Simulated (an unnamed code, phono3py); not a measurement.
# Scattering channels in AlAs (F-43m), one at a time, part 5 of 5

Aim: with force constants in hand, see how mesh, solver, isotopes and boundaries change the conductivity of AlAs.

What experiment has found for this phase:
- thermal conductivity 98 W/m/K near room temperature (given in “Combining the AFLOW GIBBS and Elastic Libraries to efficiently and robustly screen thermo-mechanical properties of solids”, 2017, arXiv:1611.05714)

phono3py 4.10.0; DFT LDA, scalar-relativistic, plane waves, PAW; PAW set soft_1; phono3py on the unnamed code's force constants.

So far, κ at 300 K (W/m/K): step 2 (relaxation-time solution) 76.6; step 17 (Gaussian smearing, third order supercell 3×3×3, supercell 6×6×6 (run 2)) 75.8; step 19 (without the dipole term, third order supercell 3×3×3, supercell 6×6×6) 78.7; step 20 (a changed mass, third order supercell 3×3×3, supercell 6×6×6) 79.6; step 21 (mass disorder, third order supercell 3×3×3, supercell 6×6×6) 7.43.

### 22. A faulty attempt, third order supercell 3×3×3, supercell 6×6×6

This input was changed on purpose, to see how the program answers.

Input file phono3py.yaml:

```yaml
phono3py:
  version: "4.10.0"
  frequency_unit_conversion_factor: 15.633302
  symmetry_tolerance: 1.00000e-05

physical_unit:
  atomic_mass: "AMU"
  length: "angstrom"

space_group:
  type: "F-43m"
  number: 216
  Hall_symbol: "F -4 2 3"

primitive_matrix:
- [  1.000000000000000,  0.000000000000000,  0.000000000000000 ]
- [  0.000000000000000,  1.000000000000000,  0.000000000000000 ]
- [  0.000000000000000,  0.000000000000000,  1.000000000000000 ]

supercell_matrix:
- [   3,   0,   0 ]
- [   0,   3,   0 ]
- [   0,   0,   3 ]

# [primitive_cell block left out]
unit_cell:
  lattice:
  - [     0.000000000000000,     2.814436708000000,     2.814436708000000 ] # a
  - [     2.814436708000000,     0.000000000000000,     2.814436708000000 ] # b
  - [     2.814436708000000,     2.814436708000000,     0.000000000000000 ] # c
  points:
  - symbol: Al # 1
    coordinates: [  0.000000000000000,  0.000000000000000,  0.000000000000000 ]
    mass: 26.981538
    reduced_to: 1
  - symbol: As # 2
    coordinates: [  0.250000000000000,  0.250000000000000,  0.250000000000000 ]
    mass: 74.921595
    reduced_to: 2

# [supercell block left out]
phonon_supercell_matrix:
- [   6,   0,   0 ]
- [   0,   6,   0 ]
- [   0,   0,   6 ]

# [phonon_primitive_cell block left out]
# [phonon_supercell block left out]
nac:
  born_effective_charge:
  - # 1 (Al)
    - [  2.148050712557910,  0.000000000000000,  0.000000000000000 ]
    - [  0.000000000000000,  2.148050712557910,  0.000000000000000 ]
    - [  0.000000000000000,  0.000000000000000,  2.148050712557910 ]
  - # 2 (As)
    - [ -2.148050712557910,  0.000000000000000,  0.000000000000000 ]
    - [  0.000000000000000, -2.148050712557910,  0.000000000000000 ]
    - [  0.000000000000000,  0.000000000000000, -2.148050712557910 ]
  dielectric_constant:
    - [  9.438149166309426,  0.000000000000000,  0.000000000000000 ]
    - [  0.000000000000000,  9.438149166309424,  0.000000000000000 ]
    - [  0.000000000000000,  0.000000000000000,  9.438149166309429 ]
  unit_conversion_factor: 14.399645
```

Started as:

```
phono3py phono3py.yaml --mesh 9 9 9 --br --ts 1
```

Log:

```text
[banner, memory and clock lines left out]
Rust backend (phonors) using rayon (8 threads).
Running in phono3py.load mode.
Spglib version 2.8.0
----------------------------- General settings -----------------------------
Run mode: conductivity-RTA
HDF5 data compression filter: gzip
Crystal structure was read from "phono3py.yaml".
Supercell (dim): [3 3 3]
Phonon supercell (dim-fc2): [6 6 6]
Primitive matrix:
  [1. 0. 0.]
  [0. 1. 0.]
  [0. 0. 1.]
Spacegroup: F-43m (216)
Use -v option to watch primitive cell, unit cell, and supercell structures.
NAC parameters were read from "phono3py.yaml".
fc3 was read from "fc3.hdf5".
fc2 was read from "fc2.hdf5".
----------------------------- Force constants ------------------------------
Max drift of fc3: 0.00000000 (zzz) 0.00000000 (zzz) 0.00000000 (zzz)
Max drift of fc2: -0.00000000 (zz) -0.00000000 (zz)
--------------------------- Calculation settings ---------------------------
Non-analytical term correction (NAC): True
NAC unit conversion factor:  14.39964
BZ integration: Tetrahedron-method
Temperature:  1.0
Cutoff frequency: 0.01
Mesh sampling: [ 9 9 9 ]
Generating grid system ... [ 9 9 9 ]
fc3-r2q-transformation over three atoms: True
--------------------------- Phonon calculations ----------------------------
  PRB 50, 13035(R) (1994), PRB 55, 10355 (1997)
  G-cutoff distance: 1.17, Number of G-points: 307, Lambda: 0.37
Running harmonic phonon calculations...
-------------------- Lattice thermal conductivity (RTA) --------------------
Running heat capacity calculations...
Running velocity calculations...
======================= Grid point 0 (1/35) =======================
q-point: ( 0.00  0.00  0.00)
Boundary mean free path (millimeter): 1000.000
Number of triplets: 35
Frequency     group velocity (x, y, z)     |gv|
  -0.000   (   0.000    0.000    0.000)    0.000
  -0.000   (   0.000    0.000    0.000)    0.000
   0.000   (   0.000    0.000    0.000)    0.000
  10.749   (   0.000    0.000    0.000)    0.000
  10.749   (   0.000    0.000    0.000)    0.000
  10.749   (   0.000    0.000   -0.000)    0.000
======================= Grid point 1 (2/35) =======================
q-point: ( 0.11  0.00  0.00)
Boundary mean free path (millimeter): 1000.000
Number of triplets: 85
Frequency     group velocity (x, y, z)     |gv|
   0.963   ( -14.995   14.995   14.995)   25.973
   0.963   ( -14.995   14.995   14.995)   25.973
   2.116   ( -33.698   33.698   33.698)   58.366
  10.669   (   2.448   -2.448   -2.448)    4.240
  10.669   (   2.448   -2.448   -2.448)    4.240
  11.788   (   1.790   -1.790   -1.790)    3.101
[32 grid points left out]
======================= Grid point 209 (35/35) =======================
q-point: ( 0.67  0.44  0.22)
Boundary mean free path (millimeter): 1000.000
Number of triplets: 205
Frequency     group velocity (x, y, z)     |gv|
   3.557   (  -0.000    1.040   10.337)   10.389
   3.937   (  -0.000    8.961   -1.761)    9.133
   5.801   (   0.000   -1.775    3.489)    3.914
   9.970   (  -0.000    0.643    2.735)    2.810
  10.208   (  -0.000    6.102   -7.663)    9.795
  10.295   (   0.000  -13.873   -0.748)   13.893
=================== End of collection of collisions ===================
----------- Thermal conductivity (W/m-k) with tetrahedron method -----------
#  T(K)        xx         yy         zz         yz         xz         xy
    1.0       0.000      0.000      0.000      0.000     -0.000     -0.000

Thermal conductivity related properties were written into
"kappa-m999.hdf5".
Summary of calculation was written in "phono3py.yaml".
```

It took 1.9 s on 8 threads of Arm Neoverse V2, shared host; peak memory 0.26 GiB.

The run finished. A setting was moved off its sound value on purpose, so it serves as a test and not as the result.

The fault put into the input: 1 K on a mesh that holds no mode populated at that temperature.

### 23. Outcome

```yaml
kappa_at_300_k_rta_natural_isotopes_mesh_19x19x19: 76.6 W/m/K
kappa_at_300_k_rta_pure_mesh_19x19x19: 76.6 W/m/K
kappa_at_300_k_with_coherences_mesh_19x19x19: 77 W/m/K
kappa_at_300_k_no_dipole_term_mesh_19x19x19: 78.7 W/m/K
```

What this shows: On these constants κ of AlAs at 300 K is 76.6 W/(m K) in the base run, by relaxation time; smearing and coherences move that between 75.8 and 77. The full solution gives 75.6 W/(m K) (unnamed code's run on the same constants, with coherences). On the same constants and mesh the unnamed code's figure, which includes its coherence part, and phono3py's, which doesn't, differ by up to 1.1 %; with phono3py's own coherence part added, which is defined differently, the largest difference is 0.50 %. The last step of the mesh series (17 to 23) moves κ at 300 K by +6.3 %, while the coarsest mesh gives 92 % of the densest value. Normal processes make 39 % of the three-phonon scattering at 300 K, weighting modes by their heat capacity. A boundary length of 0.3 µm leaves 53 % of κ at 300 K. A boundary length of 100 µm leaves 99 % of κ at 300 K. Scaling the mass of As by 1.25 at fixed force constants, a model exercise, multiplies the isotope-free κ by 1.04. A mass variance of 0.1 on the As sites leaves 10 % of the base value. A measured thermal conductivity near room temperature is 98 W/m/K (arXiv:1611.05714); the calculated 75.6 W/m/K differs by -23 %. Missing scattering can't explain a value that is too low; the supercell, the cutoff, the meshes, the functional and the use of 0 K frequencies can. The PAW files were made for PBE and are used here under another functional, for which the program regenerates the frozen cores.

[Logs are printed without paths, hosts, clocks, repeated set-up lines and the standing remarks that a program may print on its own settings, such as how far it seeks lower states.]

[Hosts, paths, dates, database ids (printed as entryN), source tags and the programs' standing remarks are cut or masked in the printed files.]

[A step with changed settings may run another functional than the one named; its input shows which.]

[Pressures of single members of a volume series are the stress at the run's cutoff; with an incomplete basis they can lie off −dE/dV of the same runs, and they are not shown converged.]
